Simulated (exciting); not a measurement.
## Core excitons at the S K edge of SF6

Aim: the S K absorption edge of SF6 with the electron–hole interaction treated explicitly, and what each term of the kernel does.

Calculated with exciting sodium; X-ray absorption, core-level Bethe-Salpeter equation, exchange and statically screened direct term, Tamm-Dancoff, all-electron LAPW+lo LDA.

This is a report of a sequence of runs, with most program output left out.

### Step 1. Set-up

The structure is cubic, space group Im-3m (No. 229). Conventional cell: a = 5.747 Å, b = 5.747 Å, c = 5.747 Å, α = 90.00°, β = 90.00°, γ = 90.00°. Nearest to S lie 6 F at 1.58 Å. F has 1 S at 1.58 Å nearest. Farther neighbours and most contacts between anions are not listed.

Coordinates:

```
S F
1.0
    -2.87350    2.87350    2.87350
     2.87350   -2.87350    2.87350
     2.87350    2.87350   -2.87350
S F
1 6
Direct
  0.00000 0.00000 0.00000
  0.27437 0.00000 0.27437
  0.72563 0.00000 0.72563
  0.00000 0.72563 0.72563
  0.00000 0.27437 0.27437
  0.27437 0.27437 0.00000
  0.72563 0.72563 0.00000
```

Differences between curves are given as r.m.s. difference over r.m.s. height.

### Step 2. Ground state

The species files are the program's own, with muffin-tin radii set in the input.

input.xml reads:

```
<input>
  <title>SF6</title>
  <structure speciespath="." autormt="false" epslat="1.0e-5">
    <crystal>
      <basevect>-5.4301369682 5.4301369682 5.4301369682</basevect>
      <basevect>5.4301369682 -5.4301369682 5.4301369682</basevect>
      <basevect>5.4301369682 5.4301369682 -5.4301369682</basevect>
    </crystal>
    <species speciesfile="S.xml" rmt="1.445">
      <atom coord="0.0000000000 0.0000000000 0.0000000000"/>
    </species>
    <species speciesfile="F.xml" rmt="1.445">
      <atom coord="0.2743727900 0.0000000000 0.2743727900"/>
      <atom coord="0.7256272100 0.0000000000 0.7256272100"/>
      <atom coord="0.0000000000 0.7256272100 0.7256272100"/>
      <atom coord="0.0000000000 0.2743727900 0.2743727900"/>
      <atom coord="0.2743727900 0.2743727900 0.0000000000"/>
      <atom coord="0.7256272100 0.7256272100 0.0000000000"/>
    </species>
  </structure>
  <groundstate do="fromscratch" xctype="LDA_PW" ngridk="3 3 3" rgkmax="6.5" gmaxvr="14" nempty="8" swidth="0.001" maxscl="100" epsengy="1e-5"/>
</input>
```

Launch:

```
OMP_NUM_THREADS=1 mpirun -n 2 exciting
```

Wall time 76 s (2 MPI ranks of Arm Neoverse V1, shared host).

The warnings file holds hints only, no warning.

The mesh shows a gap of 6.15 eV. Core levels (Dirac, from the valence top):

```
atom  level  energy (eV)
   S  1s1/2      -2395.7
   S  2s1/2       -208.2
   S  2p1/2       -154.8
   S  2p3/2       -153.6
   F  1s1/2       -648.2
```

### Step 3. A richer basis for the empty states

Each species file gets more local orbitals, built from u and its energy derivative at 0.15 Ha and u at 0.9 Ha.

input.xml is that of step 2.

SPECIES.xml, added lines reads:

```
<lo l="L">  <!-- L = 0, 1, 2 -->
  <wf matchingOrder="0" trialEnergy="0.1500" searchE="false"/>
  <wf matchingOrder="1" trialEnergy="0.1500" searchE="false"/>
  <wf matchingOrder="0" trialEnergy="0.9000" searchE="false"/>
</lo>
```

Launch:

```
OMP_NUM_THREADS=1 mpirun -n 2 exciting
```

Run time: 81 s. Hardware: 2 MPI ranks.

Against the first ground state the total energy moves by -25 meV an atom and the gap by 0.02 eV.

### Step 4. Screening, kernels and BSE for S atom 1

The absorber has 6 F at 1.58 Å (octahedral, site symmetry m-3m).

Changes to input.xml since step 3:

```diff
@@ -20,3 +20,20 @@
   </structure>
-  <groundstate do="fromscratch" xctype="LDA_PW" ngridk="3 3 3" rgkmax="6.5" gmaxvr="14" nempty="8" swidth="0.001" maxscl="100" epsengy="1e-5"/>
+  <groundstate do="skip" xctype="LDA_PW" ngridk="3 3 3" rgkmax="6.5" gmaxvr="14" nempty="8" swidth="0.001" maxscl="100" epsengy="1e-5"/>
+  <xs xstype="BSE" ngridk="3 3 3" ngridq="3 3 3" vkloff="0.097 0.273 0.493" rgkmax="6.5" nempty="37" gqmax="3" lmaxapwwf="5" lmaxemat="2" broad="0.01654" tevout="true">
+    <energywindow intv="87.818 89.435" points="439"/>
+    <screening screentype="full" nempty="62"/>
+    <BSE xas="true" xasspecies="1" xasatom="1" xasedge="K" bsetype="singlet" nstlxas="1 33"/>
+    <qpointset>
+      <qpoint>0 0 0</qpoint>
+    </qpointset>
+    <plan>
+      <doonly task="xsgeneigvec"/>
+      <doonly task="writepmatxs"/>
+      <doonly task="scrgeneigvec"/>
+      <doonly task="scrwritepmat"/>
+      <doonly task="screen"/>
+      <doonly task="scrcoulint"/>
+      <doonly task="exccoulint"/>
+    </plan>
+  </xs>
 </input>
```

input.xml for the last start (plan only) reads:

```
  <plan>
    <doonly task="bse"/>
  </plan>
```

Launch:

```
OMP_NUM_THREADS=1 mpirun -n 2 exciting
OMP_NUM_THREADS=2 exciting
```

The job ended after 20 min (2 MPI ranks).

Wall time by task: xsgeneigvec 37 s, writepmatxs 9.2 s, scrgeneigvec 37 s, scrwritepmat 7.4 s, screen 1.9 min, scrcoulint 4.8 min, exccoulint 11 min, bse 6.8 s.

The S K spectrum of S atom 1 (energy from the Kohn–Sham onset, core level to the lowest empty state found on the meshes used, 2401.65 eV; the ground-state mesh sets it, and the shifted mesh has its lowest transition 0.18 eV above it; Im ε scaled to the maximum of the singlet run; cut below the end of the band set):

| E (eV) | Im ε |
| --- | --- |
| -6.0 | 0.02 |
| -5.5 | 0.03 |
| -5.0 | 0.04 |
| -4.5 | 0.07 |
| -4.0 | 0.12 |
| -3.5 | 0.29 |
| -3.0 | 0.82 |
| -2.5 | 0.71 |
| -2.0 | 0.25 |
| -1.5 | 0.11 |
| -1.0 | 0.06 |
| -0.5 | 0.04 |
| 0.0 | 0.03 |
| 0.5 | 0.02 |
| 1.0 | 0.02 |
| 1.5 | 0.01 |
| 2.0 | 0.01 |
| 2.5 | 0.01 |
| 3.0 | 0.01 |
| 3.5 | 0.01 |
| 4.0 | 0.01 |
| 4.5 | 0.01 |
| 5.0 | 0.01 |
| 5.5 | 0.01 |
| 6.0 | 0.01 |
| 6.5 | 0.01 |
| 7.0 | 0.01 |
| 7.5 | 0.01 |
| 8.0 | 0.00 |
| 8.5 | 0.00 |
| 9.0 | 0.01 |
| 9.5 | 0.01 |
| 10.0 | 0.01 |
| 10.5 | 0.01 |
| 11.0 | 0.01 |
| 11.5 | 0.01 |
| 12.0 | 0.01 |
| 12.5 | 0.01 |
| 13.0 | 0.01 |
| 13.5 | 0.02 |
| 14.0 | 0.01 |
| 14.5 | 0.01 |
| 15.0 | 0.01 |
| 15.5 | 0.01 |
| 16.0 | 0.01 |
| 16.5 | 0.01 |
| 17.0 | 0.01 |
| 17.5 | 0.01 |
| 18.0 | 0.01 |
| 18.5 | 0.01 |
| 19.0 | 0.01 |
| 19.5 | 0.01 |
| 20.0 | 0.01 |
| 20.5 | 0.01 |

Maxima (height): -2.8 eV (1.00).

The Hamiltonian has 1782 rows. The lowest groups of eigenvalues and the brightest ones, on the scale above (the program counts from the shifted mesh's onset, 0.18 eV higher). Core spinors bring spin-forbidden partners, so dark means forbidden by spin or by symmetry, and the shifted mesh splits states that symmetry would keep together:

```
energy (eV)  states within 10 meV  relative strength
     -7.003                     2               dark
     -2.802                     3               dark
     -2.790                     3               1.00
     -1.160                     2             2.8e-4
     -0.988                     2             7.0e-4
     -0.897                     2             6.4e-4
     -0.639                     4             0.0016
      2.814                     2             0.0016
      2.862                     2             0.0019
      2.875                     2             0.0021
     12.889                     4             0.0025
     17.118                     2             0.0017
```

### Step 5. Independent particles

Changes to input.xml since step 4:

```diff
@@ -24,3 +24,3 @@
     <screening screentype="full" nempty="62"/>
-    <BSE xas="true" xasspecies="1" xasatom="1" xasedge="K" bsetype="singlet" nstlxas="1 33"/>
+    <BSE xas="true" xasspecies="1" xasatom="1" xasedge="K" bsetype="IP" nstlxas="1 33"/>
     <qpointset>
@@ -29,9 +29,3 @@
     <plan>
-      <doonly task="xsgeneigvec"/>
-      <doonly task="writepmatxs"/>
-      <doonly task="scrgeneigvec"/>
-      <doonly task="scrwritepmat"/>
-      <doonly task="screen"/>
-      <doonly task="scrcoulint"/>
-      <doonly task="exccoulint"/>
+      <doonly task="bse"/>
     </plan>
```

Launch:

```
OMP_NUM_THREADS=2 exciting
```

The job ended after 1.5 s (2 threads).

Maxima (height): 5.6 eV (0.61). Against the singlet run the r.m.s. difference is 126 %. Moving the earlier curve by +8.0 eV leaves 47 %. The highest maximum lies at 5.6 eV (0.61), against -2.8 eV (1.00).

### Step 6. Exchange alone

Changes to input.xml since step 5:

```diff
@@ -24,3 +24,3 @@
     <screening screentype="full" nempty="62"/>
-    <BSE xas="true" xasspecies="1" xasatom="1" xasedge="K" bsetype="IP" nstlxas="1 33"/>
+    <BSE xas="true" xasspecies="1" xasatom="1" xasedge="K" bsetype="RPA" nstlxas="1 33"/>
     <qpointset>
```

Launch:

```
OMP_NUM_THREADS=2 exciting
```

Elapsed: 7.5 s, on 2 threads.

Maxima (height): 5.6 eV (0.61). The spectrum differs from the independent-particle run by 1 % r.m.s.

### Step 7. Direct term alone

Changes to input.xml since step 6:

```diff
@@ -24,3 +24,3 @@
     <screening screentype="full" nempty="62"/>
-    <BSE xas="true" xasspecies="1" xasatom="1" xasedge="K" bsetype="RPA" nstlxas="1 33"/>
+    <BSE xas="true" xasspecies="1" xasatom="1" xasedge="K" bsetype="triplet" nstlxas="1 33"/>
     <qpointset>
```

Launch:

```
OMP_NUM_THREADS=2 exciting
```

Elapsed: 7.5 s, on 2 threads.

Maxima (height): -2.8 eV (1.00). Against the singlet run the r.m.s. difference is 2 %.

### Step 8. A changed run

In this try the input is made faulty on purpose, to show what that does.

Changes to input.xml since step 7:

```diff
@@ -21,6 +21,6 @@
   <groundstate do="skip" xctype="LDA_PW" ngridk="3 3 3" rgkmax="6.5" gmaxvr="14" nempty="8" swidth="0.001" maxscl="100" epsengy="1e-5"/>
-  <xs xstype="BSE" ngridk="3 3 3" ngridq="3 3 3" vkloff="0.097 0.273 0.493" rgkmax="6.5" nempty="37" gqmax="3" lmaxapwwf="5" lmaxemat="2" broad="0.01654" tevout="true">
+  <xs xstype="BSE" ngridk="3 3 3" ngridq="3 3 3" vkloff="0.097 0.273 0.493" rgkmax="6.5" nempty="5" gqmax="3" lmaxapwwf="5" lmaxemat="2" broad="0.01654" tevout="true">
     <energywindow intv="87.818 89.435" points="439"/>
     <screening screentype="full" nempty="62"/>
-    <BSE xas="true" xasspecies="1" xasatom="1" xasedge="K" bsetype="triplet" nstlxas="1 33"/>
+    <BSE xas="true" xasspecies="1" xasatom="1" xasedge="K" bsetype="singlet" nstlxas="1 1"/>
     <qpointset>
@@ -29,3 +29,5 @@
     <plan>
-      <doonly task="bse"/>
+      <doonly task="writepmatxs"/>
+      <doonly task="scrcoulint"/>
+      <doonly task="exccoulint"/>
     </plan>
```

input.xml for the last start (plan only) reads:

```
  <plan>
    <doonly task="bse"/>
  </plan>
```

Launch:

```
OMP_NUM_THREADS=1 mpirun -n 2 exciting
OMP_NUM_THREADS=2 exciting
```

The job ended after 1.7 min (2 MPI ranks).

Wall time by task: writepmatxs 6.7 s, scrcoulint 65 s, exccoulint 27 s, bse 0.68 s.

The input has a fault: far too few conduction bands in the BSE. Against the singlet run the r.m.s. difference is 100 %. The highest maximum lies at -0.6 eV (0.00), against -2.8 eV (1.00). The first bright state moves from -2.79 to -1.15 eV. Transitions to the missing bands are absent and can't mix into the lines that are left.

```
E (eV)  first run  this run
  -6.0       0.02      0.00
  -5.0       0.04      0.00
  -4.0       0.12      0.00
  -3.0       0.82      0.00
  -2.0       0.25      0.00
  -1.0       0.06      0.00
   0.0       0.03      0.00
   1.0       0.02      0.00
   2.0       0.01      0.00
   3.0       0.01      0.00
   4.0       0.01      0.00
   5.0       0.01      0.00
   6.0       0.01      0.00
   7.0       0.01      0.00
   8.0       0.00      0.00
   9.0       0.01      0.00
  10.0       0.01      0.00
  11.0       0.01      0.00
  12.0       0.01      0.00
  13.0       0.01      0.00
  14.0       0.01      0.00
  15.0       0.01      0.00
  16.0       0.01      0.00
  17.0       0.01      0.00
  18.0       0.01      0.00
  19.0       0.01      0.00
  20.0       0.01      0.00
```

### Step 9. Coarser mesh

Changed against the first singlet run: k mesh from 3×3×3 to 2×2×2.

Changes to input.xml since step 8:

```diff
@@ -21,6 +21,6 @@
   <groundstate do="skip" xctype="LDA_PW" ngridk="3 3 3" rgkmax="6.5" gmaxvr="14" nempty="8" swidth="0.001" maxscl="100" epsengy="1e-5"/>
-  <xs xstype="BSE" ngridk="3 3 3" ngridq="3 3 3" vkloff="0.097 0.273 0.493" rgkmax="6.5" nempty="5" gqmax="3" lmaxapwwf="5" lmaxemat="2" broad="0.01654" tevout="true">
+  <xs xstype="BSE" ngridk="2 2 2" ngridq="2 2 2" vkloff="0.097 0.273 0.493" rgkmax="6.5" nempty="37" gqmax="3" lmaxapwwf="5" lmaxemat="2" broad="0.01654" tevout="true">
     <energywindow intv="87.818 89.435" points="439"/>
     <screening screentype="full" nempty="62"/>
-    <BSE xas="true" xasspecies="1" xasatom="1" xasedge="K" bsetype="singlet" nstlxas="1 1"/>
+    <BSE xas="true" xasspecies="1" xasatom="1" xasedge="K" bsetype="singlet" nstlxas="1 33"/>
     <qpointset>
@@ -29,3 +29,7 @@
     <plan>
+      <doonly task="xsgeneigvec"/>
       <doonly task="writepmatxs"/>
+      <doonly task="scrgeneigvec"/>
+      <doonly task="scrwritepmat"/>
+      <doonly task="screen"/>
       <doonly task="scrcoulint"/>
```

input.xml for the last start (plan only) reads:

```
  <plan>
    <doonly task="bse"/>
  </plan>
```

Wall time 5.2 min (2 MPI ranks).

These settings are cheaper. Against the singlet run the r.m.s. difference is 13 %. The first bright state moves from -2.79 to -2.71 eV. The lowest bare transition of this run lies at 0.38 eV, against 0.18. A coarse mesh samples few band energies, and it inflates the long-range part of the attraction.

```
E (eV)  first run  this run
  -6.0       0.02      0.02
  -5.0       0.04      0.04
  -4.0       0.12      0.11
  -3.0       0.82      0.70
  -2.0       0.25      0.29
  -1.0       0.06      0.08
   0.0       0.03      0.03
   1.0       0.02      0.02
   2.0       0.01      0.01
   3.0       0.01      0.01
   4.0       0.01      0.01
   5.0       0.01      0.01
   6.0       0.01      0.01
   7.0       0.01      0.01
   8.0       0.00      0.00
   9.0       0.01      0.00
  10.0       0.01      0.01
  11.0       0.01      0.01
  12.0       0.01      0.01
  13.0       0.01      0.01
  14.0       0.01      0.01
  15.0       0.01      0.01
  16.0       0.01      0.01
  17.0       0.01      0.01
  18.0       0.01      0.01
  19.0       0.01      0.01
  20.0       0.01      0.01
```

### Step 10. From independent particles to the full kernel

```
      level  curve passes 0.15 (eV)  highest maximum (eV)  its height
         IP                     4.3                   5.6        0.61
        RPA                     4.4                   5.6        0.61
direct only                    -3.8                  -2.8        1.00
    singlet                    -3.8                  -2.8        1.00
```

```csv
E (eV),IP,RPA,direct only,singlet
-6.0,0.00,0.00,0.02,0.02
-5.0,0.00,0.00,0.04,0.04
-4.0,0.00,0.00,0.12,0.12
-3.0,0.00,0.00,0.84,0.82
-2.0,0.00,0.00,0.24,0.25
-1.0,0.00,0.00,0.06,0.06
0.0,0.01,0.01,0.03,0.03
1.0,0.01,0.01,0.01,0.02
2.0,0.02,0.02,0.01,0.01
3.0,0.03,0.03,0.01,0.01
4.0,0.09,0.09,0.01,0.01
5.0,0.41,0.40,0.01,0.01
6.0,0.49,0.50,0.01,0.01
7.0,0.13,0.13,0.01,0.01
8.0,0.05,0.05,0.00,0.00
9.0,0.03,0.03,0.01,0.01
10.0,0.02,0.02,0.01,0.01
11.0,0.02,0.02,0.01,0.01
12.0,0.01,0.01,0.01,0.01
13.0,0.01,0.01,0.01,0.01
14.0,0.01,0.01,0.01,0.01
15.0,0.01,0.01,0.01,0.01
16.0,0.02,0.02,0.01,0.01
17.0,0.02,0.02,0.01,0.01
18.0,0.02,0.02,0.01,0.01
19.0,0.02,0.02,0.01,0.01
20.0,0.02,0.02,0.01,0.01
```

### Step 11. What came out

```json
{"absorber and edge": "S K, atom 1", "surroundings": "6 F at 1.58 Å (octahedral, site symmetry m-3m)", "first bright state": "-2.79 eV from the Kohn–Sham onset, on this mesh", "highest maximum": "-2.8 eV", "cost of the BSE run": "20 min on 2 MPI ranks of Arm Neoverse V1, shared host; the last task ran on as many threads"}
```

Is a core exciton bound? Yes on this mesh: the first bright state (over 5 % of the brightest) lies at -2.79 eV from the Kohn–Sham onset and at -2.97 eV from the lowest bare transition of its own mesh; weaker or dark states reach down to -7.00 eV. Exchange alone changes the independent-particle spectrum by 1.2 % r.m.s. Leaving exchange out of the full kernel changes the spectrum by 1.8 % r.m.s. With 27 k points the binding energies are rough, and fine structure above the first lines is partly noise of the mesh. The kernel cutoff is low for a compact core orbital, so the effect of exchange is a lower bound. The zero comes from the unshifted 3×3×3 ground-state mesh; it is exact only where the band minimum lies on that mesh. The Kohn–Sham onset, 2402 eV, is no photon energy (tabulated edge of the element: 2472 eV): the scale needs a rigid shift. Bands and screening come from semilocal DFT, whose small gap overscreens. Vibrations and energy-dependent lifetimes are left out. The structure is a Materials Project entry, computed there, and may be a hypothetical form.

[Logs are printed without paths, hosts, clocks, repeated set-up lines and the standing remarks that a program may print on its own settings, such as how far it seeks lower states.]

[Hosts, paths, dates, database ids (printed as entryN), source tags and the programs' standing remarks are cut or masked in the printed files.]
